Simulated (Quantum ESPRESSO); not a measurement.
# Grüneisen parameters and expansion of Be2C (Fm-3m), part 5 of 9

Aim: how the vibrations of Be2C shift with volume, and the expansion that follows.

Measurements to reproduce:
- heat capacity C_P per formula unit 43.3 J/mol/K near room temperature (given in “High-Throughput Prediction of Finite-Temperature Properties using the Quasi-Harmonic Approximation”, 2016, arXiv:1603.06924)

Quantum ESPRESSO 7.5; DFT LDA, scalar-relativistic, plane waves, GBRV ultrasoft pseudopotentials.

So far. Step 4 (Ground state at this cell): On a basis chosen for the relaxed cell the pressure is -0.056 GPa, small enough for phonons. Step 5 (Zone-centre response): The Born charges sum to zero within 0.030 e; the rest is removed before use. Acoustic frequencies in this log differ from zero by the error of the sum rule, which ph.x does not impose.

The database entry behind the starting cell differs from later determinations by our own check (0.1 to 0.3 % short, probably kX units), so it need not match the best structure at ambient conditions.

**6. A displaced supercell**

One atom (for the harmonic constants) or a pair of atoms (for the cubic ones) is moved by a few hundredths of an ångström; the forces on all atoms give a column of force constants. The threshold is tight because the forces are small.

System of this step: Be2C. Symmetry: Imm2, No. 44, orthorhombic system. The conventional cell has a = 6.038 Å, b = 8.539 Å, c = 6.038 Å, α = 90.00°, β = 90.00°, γ = 90.00°. Nearest to Be lie 4 C at 1.83 to 1.85 Å. Nearest to Be lie 4 C at 1.85 to 1.87 Å. Nearest to Be lie 4 C at 1.85 Å. Nearest to Be lie 4 C at 1.85 Å. Farther neighbours are not listed.

The input, disp-00002.in:

```
&CONTROL
  calculation = 'scf'
  prefix      = 'x'
  outdir      = './tmp'
  pseudo_dir  = './pseudo'
  tprnfor     = .true.
  disk_io     = 'none'
/
&SYSTEM
  ibrav       = 0
  nat         = 24
  ntyp        = 2
  ecutwfc     = 45.0
  ecutrho     = 270.0
  occupations = 'fixed'
  nbnd        = 50
/
&ELECTRONS
  conv_thr         = 1.0d-11
  mixing_beta      = 0.7
  electron_maxstep = 100
/
ATOMIC_SPECIES
 Be      9.0122  Be.upf
 C      12.0110  C.upf
CELL_PARAMETERS angstrom
     0.000000000    4.269481928    4.269481928
     4.269481928    0.000000000    4.269481928
     4.269481928    4.269481928    0.000000000
ATOMIC_POSITIONS crystal
 Be     0.125000000   0.125000000   0.125000000
 Be     0.625000000   0.125000000   0.125000000
 Be     0.125000000   0.625000000   0.125000000
 Be     0.625000000   0.625000000   0.125000000
 Be     0.125000000   0.125000000   0.625000000
 Be     0.625000000   0.125000000   0.625000000
 Be     0.125000000   0.625000000   0.625000000
 Be     0.625000000   0.625000000   0.625000000
 Be     0.375000000   0.375000000   0.375000000
 Be     0.875000000   0.375000000   0.375000000
 Be     0.375000000   0.875000000   0.375000000
 Be     0.875000000   0.875000000   0.375000000
 Be     0.375000000   0.375000000   0.875000000
 Be     0.875000000   0.375000000   0.875000000
 Be     0.375000000   0.875000000   0.875000000
 Be     0.875000000   0.875000000   0.875000000
 C      0.003312377   0.000000000   0.000000000
 C      0.500000000   0.000000000   0.000000000
 C      0.000000000   0.500000000   0.000000000
 C      0.500000000   0.500000000   0.000000000
 C      0.000000000   0.000000000   0.500000000
 C      0.500000000   0.000000000   0.500000000
 C      0.000000000   0.500000000   0.500000000
 C      0.500000000   0.500000000   0.500000000
K_POINTS automatic
 4 4 4 0 0 0
```

Run with:

```bash
$ OMP_NUM_THREADS=1 mpirun -n 2 pw.x -nk 2 -in disp-00002.in > disp-00002.out
```

The program printed:

```text
[banner, memory and clock lines left out]
Program PWSCF v.7.5

     Message from routine setup:
     using ibrav=0 with symmetry is DISCOURAGED, use correct ibrav instead

     G-vector sticks info

     bravais-lattice index     =            0
     lattice parameter (alat)  =      11.4101  a.u.
     unit-cell volume          =    1050.3938 (a.u.)^3
     number of atoms/cell      =           24
     number of atomic types    =            2
     number of electrons       =        96.00
     number of Kohn-Sham states=           50
     kinetic-energy cutoff     =      45.0000  Ry
     charge density cutoff     =     270.0000  Ry
     scf convergence threshold =      1.0E-11
     mixing beta               =       0.7000
     number of iterations used =            8  plain     mixing
     Exchange-correlation= SLA  PZ   NOGX NOGC
                           (   1   1   0   0   0   0   0)

     celldm(1)=  11.410089  celldm(2)=   0.000000  celldm(3)=   0.000000
     celldm(4)=   0.000000  celldm(5)=   0.000000  celldm(6)=   0.000000

     crystal axes: (cart. coord. in units of alat)
               a(1) = (   0.000000   0.707107   0.707107 )
               a(2) = (   0.707107   0.000000   0.707107 )
               a(3) = (   0.707107   0.707107   0.000000 )

     reciprocal axes: (cart. coord. in units 2 pi/alat)
               b(1) = ( -0.707107  0.707107  0.707107 )
               b(2) = (  0.707107 -0.707107  0.707107 )
               b(3) = (  0.707107  0.707107 -0.707107 )

     PseudoPot. # 1 for Be read from file:
     ./pseudo/Be.upf
     Pseudo is Ultrasoft, Zval =  4.0
     Using radial grid of  769 points,  6 beta functions with:
                l(1) =   0
                l(2) =   0
                l(3) =   0
                l(4) =   1
                l(5) =   1
                l(6) =   2
     Q(r) pseudized with 10 coefficients,  rinner =    1.000   1.000   1.000
                                                       1.000   1.000

     PseudoPot. # 2 for C  read from file:
     ./pseudo/C.upf
     Pseudo is Ultrasoft + core correction, Zval =  4.0
     Using radial grid of  721 points,  4 beta functions with:
                l(1) =   0
                l(2) =   0
                l(3) =   1
                l(4) =   1
     Q(r) pseudized with  8 coefficients,  rinner =    1.100   1.100   1.100

     atomic species   valence    mass     pseudopotential
     Be                4.00     9.01220     Be( 1.00)
     C                 4.00    12.01100     C ( 1.00)

      4 Sym. Ops. (no inversion) found

   Cartesian axes

     site n.     atom                  positions (alat units)
         1        Be     tau(   1) = (   0.1767767   0.1767767   0.1767767  )
         2        Be     tau(   2) = (   0.1767767   0.5303301   0.5303301  )
         3        Be     tau(   3) = (   0.5303301   0.1767767   0.5303301  )
         4        Be     tau(   4) = (   0.5303301   0.5303301   0.8838835  )
         5        Be     tau(   5) = (   0.5303301   0.5303301   0.1767767  )
         6        Be     tau(   6) = (   0.5303301   0.8838835   0.5303301  )
         7        Be     tau(   7) = (   0.8838835   0.5303301   0.5303301  )
         8        Be     tau(   8) = (   0.8838835   0.8838835   0.8838835  )
         9        Be     tau(   9) = (   0.5303301   0.5303301   0.5303301  )
        10        Be     tau(  10) = (   0.5303301   0.8838835   0.8838835  )
        11        Be     tau(  11) = (   0.8838835   0.5303301   0.8838835  )
        12        Be     tau(  12) = (   0.8838835   0.8838835   1.2374369  )
        13        Be     tau(  13) = (   0.8838835   0.8838835   0.5303301  )
        14        Be     tau(  14) = (   0.8838835   1.2374369   0.8838835  )
        15        Be     tau(  15) = (   1.2374369   0.8838835   0.8838835  )
        16        Be     tau(  16) = (   1.2374369   1.2374369   1.2374369  )
        17        C      tau(  17) = (   0.0000000   0.0023422   0.0023422  )
        18        C      tau(  18) = (   0.0000000   0.3535534   0.3535534  )
        19        C      tau(  19) = (   0.3535534   0.0000000   0.3535534  )
        20        C      tau(  20) = (   0.3535534   0.3535534   0.7071068  )
        21        C      tau(  21) = (   0.3535534   0.3535534   0.0000000  )
        22        C      tau(  22) = (   0.3535534   0.7071068   0.3535534  )
        23        C      tau(  23) = (   0.7071068   0.3535534   0.3535534  )
        24        C      tau(  24) = (   0.7071068   0.7071068   0.7071068  )

     number of k points=    18
                       cart. coord. in units 2pi/alat
        k(    1) = (   0.0000000   0.0000000   0.0000000), wk =   0.0312500
        k(    2) = (   0.1767767   0.1767767  -0.1767767), wk =   0.1250000
        k(    3) = (  -0.3535534  -0.3535534   0.3535534), wk =   0.0625000
        k(    4) = (   0.3535534   0.0000000   0.0000000), wk =   0.0625000
        k(    5) = (  -0.1767767  -0.5303301   0.5303301), wk =   0.1250000
        k(    6) = (   0.0000000  -0.3535534   0.3535534), wk =   0.0625000
        k(    7) = (  -0.7071068   0.0000000   0.0000000), wk =   0.0312500
        k(    8) = (  -0.7071068   0.3535534   0.0000000), wk =   0.1250000
        k(    9) = (   0.1767767   0.1767767   0.1767767), wk =   0.1250000
        k(   10) = (  -0.3535534  -0.3535534  -0.3535534), wk =   0.0625000
        k(   11) = (   0.0000000   0.3535534  -0.0000000), wk =   0.1250000
        k(   12) = (  -0.5303301  -0.1767767  -0.5303301), wk =   0.2500000
        k(   13) = (   0.5303301   0.1767767  -0.5303301), wk =   0.2500000
        k(   14) = (   0.1767767   0.5303301   0.5303301), wk =   0.1250000
        k(   15) = (  -0.3535534  -0.0000000  -0.3535534), wk =   0.2500000
        k(   16) = (  -0.0000000   0.3535534   0.3535534), wk =   0.0625000
        k(   17) = (  -0.0000000  -0.7071068   0.0000000), wk =   0.0625000
        k(   18) = (   0.3535534  -0.7071068   0.0000000), wk =   0.0625000

     Dense  grid:    78679 G-vectors     FFT dimensions: (  60,  60,  60)

     Smooth grid:    42951 G-vectors     FFT dimensions: (  50,  50,  50)

     Initial potential from superposition of free atoms

     starting charge      95.9972, renormalised to      96.0000
     Starting wfcs are  112 randomized atomic wfcs

     per-process dynamical memory:   123.7 Mb

     Self-consistent Calculation

     iteration #  1     ecut=    45.00 Ry     beta= 0.70
     Davidson diagonalization with overlap
     ethr =  1.00E-02,  avg # of iterations =  2.0

     total energy              =    -539.83769154 Ry
     estimated scf accuracy    <       2.23925222 Ry

[...]
total energy              =    -540.66460014 Ry
     estimated scf accuracy    <       0.00000345 Ry

     iteration # 10     ecut=    45.00 Ry     beta= 0.70
     Davidson diagonalization with overlap
     ethr =  3.59E-09,  avg # of iterations =  2.0

     total energy              =    -540.66460030 Ry
     estimated scf accuracy    <       0.00000045 Ry

     iteration # 11     ecut=    45.00 Ry     beta= 0.70
     Davidson diagonalization with overlap
     ethr =  4.73E-10,  avg # of iterations =  2.9

     total energy              =    -540.66460044 Ry
     estimated scf accuracy    <          6.3E-10 Ry

     iteration # 12     ecut=    45.00 Ry     beta= 0.70
     Davidson diagonalization with overlap
     ethr =  6.57E-13,  avg # of iterations =  7.0

     total energy              =    -540.66460044 Ry
     estimated scf accuracy    <       0.00000001 Ry

     iteration # 13     ecut=    45.00 Ry     beta= 0.70
     Davidson diagonalization with overlap
     ethr =  6.57E-13,  avg # of iterations =  3.6

     total energy              =    -540.66460044 Ry
     estimated scf accuracy    <          8.5E-10 Ry

     iteration # 14     ecut=    45.00 Ry     beta= 0.70
     Davidson diagonalization with overlap
     ethr =  6.57E-13,  avg # of iterations =  3.1

     total energy              =    -540.66460044 Ry
     estimated scf accuracy    <          3.5E-10 Ry

     iteration # 15     ecut=    45.00 Ry     beta= 0.70
     Davidson diagonalization with overlap
     ethr =  3.61E-13,  avg # of iterations =  1.1

     total energy              =    -540.66460044 Ry
     estimated scf accuracy    <          8.2E-11 Ry

     iteration # 16     ecut=    45.00 Ry     beta= 0.70
     Davidson diagonalization with overlap
     ethr =  1.00E-13,  avg # of iterations =  2.2

     End of self-consistent calculation

          k = 0.0000 0.0000 0.0000 (  5329 PWs)   bands (ev):

   -87.4023 -87.3917 -87.3840 -87.3766 -87.3739 -87.3725 -87.3688 -87.3688
   -87.3688 -87.3688 -87.3649 -87.3635 -87.3608 -87.3538 -87.3452 -87.3352
    -4.8181  -1.8594  -1.8593  -1.8593  -1.8591  -1.1357  -1.1356  -1.1355
     1.3924   1.3924   1.3925   1.3927   3.4989   3.4989   3.4990   5.4188
     5.4190   5.4191   5.4191   5.4193   5.4194   8.4282   8.4284   8.4287
     8.4287   8.4287   8.4287   8.4290   8.4291  10.3364  10.3365  10.3365
    11.5409  11.5411

          k = 0.1768 0.1768-0.1768 (  5345 PWs)   bands (ev):

   -87.4015 -87.3923 -87.3839 -87.3760 -87.3759 -87.3726 -87.3719 -87.3712
   -87.3664 -87.3658 -87.3648 -87.3617 -87.3614 -87.3540 -87.3447 -87.3359
    -4.5664  -2.6933  -1.8230  -1.8181  -1.8132  -1.3297  -1.3242  -1.3186
     1.7990   1.8041   1.8092   2.7527   3.8333   3.8391   3.8450   4.8416
     4.8501   4.8586   5.7200   5.7202   5.7204   7.5376   7.5468   7.5555
     7.7442   7.7443   7.7448   8.4151   8.6015   8.6016   9.8683   9.8684
    12.5780  12.5821

          k =-0.3536-0.3536 0.3536 (  5396 PWs)   bands (ev):

   -87.4004 -87.3931 -87.3838 -87.3775 -87.3744 -87.3744 -87.3728 -87.3718
   -87.3658 -87.3647 -87.3632 -87.3632 -87.3602 -87.3542 -87.3440 -87.3368
    -3.8256  -3.8256  -1.6516  -1.6391  -1.6383  -1.6383  -1.6376  -1.6248
     2.8736   2.8806   2.8846   2.8846   2.8885   2.8956   5.4083   5.4084
[...]
14.1698  14.1803

          k = 0.3536 0.0000 0.0000 (  5353 PWs)   bands (ev):

[...]
12.2796  13.3597

          k =-0.1768-0.5303 0.5303 (  5361 PWs)   bands (ev):

[...]
13.8935  14.8158

          k = 0.0000-0.3536 0.3536 (  5348 PWs)   bands (ev):

[...]
13.7635  13.9680

          k =-0.7071 0.0000 0.0000 (  5346 PWs)   bands (ev):

[...]
14.5522  14.5532

          k =-0.7071 0.3536 0.0000 (  5360 PWs)   bands (ev):

[...]
15.6881  15.7033

          k = 0.1768 0.1768 0.1768 (  5345 PWs)   bands (ev):

[...]
12.5800  12.5815

          k =-0.3536-0.3536-0.3536 (  5396 PWs)   bands (ev):

[...]
14.1737  14.1811

          k = 0.0000 0.3536-0.0000 (  5353 PWs)   bands (ev):

[...]
12.2798  13.3598

          k =-0.5303-0.1768-0.5303 (  5361 PWs)   bands (ev):

[...]
13.8941  14.8159

          k = 0.5303 0.1768-0.5303 (  5361 PWs)   bands (ev):

[...]
13.8939  14.8159

          k = 0.1768 0.5303 0.5303 (  5361 PWs)   bands (ev):

[...]
13.8940  14.8167

          k =-0.3536-0.0000-0.3536 (  5348 PWs)   bands (ev):

[...]
13.7637  13.9785

          k =-0.0000 0.3536 0.3536 (  5348 PWs)   bands (ev):

[...]
13.7639  13.9760

          k =-0.0000-0.7071 0.0000 (  5346 PWs)   bands (ev):

[...]
4.3295   4.3298   5.4493   5.4590   5.4601   5.4699   7.0828   7.0832
     7.0983   7.0987   7.2130   7.2148   8.1426   8.1515   8.1518   8.1610
    14.5520  14.5540

          k = 0.3536-0.7071 0.0000 (  5360 PWs)   bands (ev):

   -87.4002 -87.3929 -87.3817 -87.3800 -87.3778 -87.3737 -87.3704 -87.3698
   -87.3677 -87.3671 -87.3638 -87.3600 -87.3577 -87.3561 -87.3442 -87.3369
    -3.2065  -3.1981  -3.1974  -3.1889  -1.2483  -1.2443  -1.2440  -1.2399
     3.0137   3.0166   3.0204   3.0232   4.6197   4.6275   4.6277   4.6354
     5.2585   5.2637   5.2712   5.2763   6.2884   6.2901   6.2977   6.2989
     6.5121   6.5251   6.5261   6.5391   8.3434   8.3434   8.3471   8.3473
    15.6835  15.6977

     highest occupied, lowest unoccupied level (ev):    10.3365   11.5409

!    total energy              =    -540.66460044 Ry
     estimated scf accuracy    <          2.5E-12 Ry

     The total energy is the sum of the following terms:
     one-electron contribution =    -210.73540512 Ry
     hartree contribution      =      81.87292189 Ry
     xc contribution           =    -108.12252635 Ry
     ewald contribution        =    -303.67959086 Ry

     convergence has been achieved in  16 iterations

     Forces acting on atoms (cartesian axes, Ry/au):

     atom    1 type  1   force =     0.00056968    0.00120215    0.00120215
     atom    2 type  1   force =    -0.00039645    0.00102509    0.00102509
     atom    3 type  1   force =     0.00001114    0.00062559    0.00063837
     atom    4 type  1   force =     0.00000275   -0.00005558   -0.00005144
     atom    5 type  1   force =     0.00001114    0.00063837    0.00062559
     atom    6 type  1   force =     0.00000275   -0.00005144   -0.00005558
     atom    7 type  1   force =    -0.00002408   -0.00002891   -0.00002891
     atom    8 type  1   force =     0.00002344   -0.00003065   -0.00003065
     atom    9 type  1   force =     0.00002408   -0.00002891   -0.00002891
     atom   10 type  1   force =    -0.00002344   -0.00003065   -0.00003065
     atom   11 type  1   force =    -0.00000275   -0.00005558   -0.00005144
     atom   12 type  1   force =    -0.00001114    0.00062559    0.00063837
     atom   13 type  1   force =    -0.00000275   -0.00005144   -0.00005558
     atom   14 type  1   force =    -0.00001114    0.00063837    0.00062559
     atom   15 type  1   force =    -0.00056968    0.00120215    0.00120215
     atom   16 type  1   force =     0.00039645    0.00102509    0.00102509
     atom   17 type  2   force =    -0.00000000   -0.01079403   -0.01079403
     atom   18 type  2   force =    -0.00000000    0.00240733    0.00240733
     atom   19 type  2   force =     0.00128173   -0.00021516    0.00112533
     atom   20 type  2   force =    -0.00128173    0.00112533   -0.00021516
     atom   21 type  2   force =     0.00128173    0.00112533   -0.00021516
     atom   22 type  2   force =    -0.00128173   -0.00021516    0.00112533
     atom   23 type  2   force =    -0.00000000   -0.00015636   -0.00015636
     atom   24 type  2   force =     0.00000000    0.00007348    0.00007348

     Total force =     0.016452     Total SCF correction =     0.000000
     Message from routine punch:
     Nothing written, as per user request (disk_io='none')
```

The job ended after 4.1 min (2 MPI ranks of Arm Neoverse N1, shared host; 8.1 min of CPU time).

Force by atom:

```
atom  x (eV/Å)  y (eV/Å)  z (eV/Å)   size
 Be1     0.015     0.031     0.031  0.046
 Be2    -0.010     0.026     0.026  0.039
 Be3     0.000     0.016     0.016  0.023
 Be4     0.000    -0.001    -0.001  0.002
 Be5     0.000     0.016     0.016  0.023
 Be6     0.000    -0.001    -0.001  0.002
 Be7    -0.001    -0.001    -0.001  0.001
 Be8     0.001    -0.001    -0.001  0.001
 Be9     0.001    -0.001    -0.001  0.001
Be10    -0.001    -0.001    -0.001  0.001
Be11     0.000    -0.001    -0.001  0.002
Be12     0.000     0.016     0.016  0.023
Be13     0.000    -0.001    -0.001  0.002
Be14     0.000     0.016     0.016  0.023
Be15    -0.015     0.031     0.031  0.046
Be16     0.010     0.026     0.026  0.039
 C17     0.000    -0.278    -0.278  0.392
 C18     0.000     0.062     0.062  0.088
 C19     0.033    -0.006     0.029  0.044
 C20    -0.033     0.029    -0.006  0.044
 C21     0.033     0.029    -0.006  0.044
 C22    -0.033    -0.006     0.029  0.044
 C23     0.000    -0.004    -0.004  0.006
 C24     0.000     0.002     0.002  0.003
```

At this level the gap is 1.20 eV on the k-mesh of the self-consistent run, which can miss the band edges.

**7. A displaced supercell**

One atom (for the harmonic constants) or a pair of atoms (for the cubic ones) is moved by a few hundredths of an ångström; the forces on all atoms give a column of force constants. The threshold is tight because the forces are small.

disp-00001.in, as its differences from disp-00002.in of step 6:

```diff
@@ -30,3 +30,3 @@
 ATOMIC_POSITIONS crystal
- Be     0.125000000   0.125000000   0.125000000
+ Be     0.128312377   0.125000000   0.125000000
  Be     0.625000000   0.125000000   0.125000000
@@ -46,3 +46,3 @@
  Be     0.875000000   0.875000000   0.875000000
- C      0.003312377   0.000000000   0.000000000
+ C      0.000000000   0.000000000   0.000000000
  C      0.500000000   0.000000000   0.000000000
```

Run with:

```bash
$ OMP_NUM_THREADS=1 mpirun -n 2 pw.x -nk 2 -in disp-00001.in > disp-00001.out
```

The program printed:

```text
[banner, memory and clock lines left out]
Program PWSCF v.7.5

     Message from routine setup:
     using ibrav=0 with symmetry is DISCOURAGED, use correct ibrav instead

     G-vector sticks info

     bravais-lattice index     =            0
     lattice parameter (alat)  =      11.4101  a.u.
     unit-cell volume          =    1050.3938 (a.u.)^3
     number of atoms/cell      =           24
     number of atomic types    =            2
     number of electrons       =        96.00
[...]
atom    1 type  1   force =     0.00019967   -0.00769077   -0.00769077
     atom    2 type  1   force =    -0.00000098    0.00108587    0.00108587
     atom    3 type  1   force =     0.00057353   -0.00046192    0.00050775
[...]
atom   23 type  2   force =    -0.00002303   -0.00002934   -0.00002934
     atom   24 type  2   force =     0.00002445   -0.00003002   -0.00003002

     Total force =     0.012340     Total SCF correction =     0.000001
     Message from routine punch:
     Nothing written, as per user request (disk_io='none')
[key lines of the parts left out:]
!    total energy              =    -540.66468298 Ry
convergence has been achieved in  14 iterations
```

The job ended after 4.5 min (2 MPI ranks; 9 min of CPU time).

(Part 5 of 9 ends here.)

[Logs are printed without paths, hosts, clocks, repeated set-up lines and the standing remarks that a program may print on its own settings, such as how far it seeks lower states.]

[Hosts, paths, dates, database ids (printed as entryN), source tags and the programs' standing remarks are cut or masked in the printed files.]

[A step with changed settings may run another functional than the one named; its input shows which.]

[Of the runs on displaced cells, only some may be shown.]
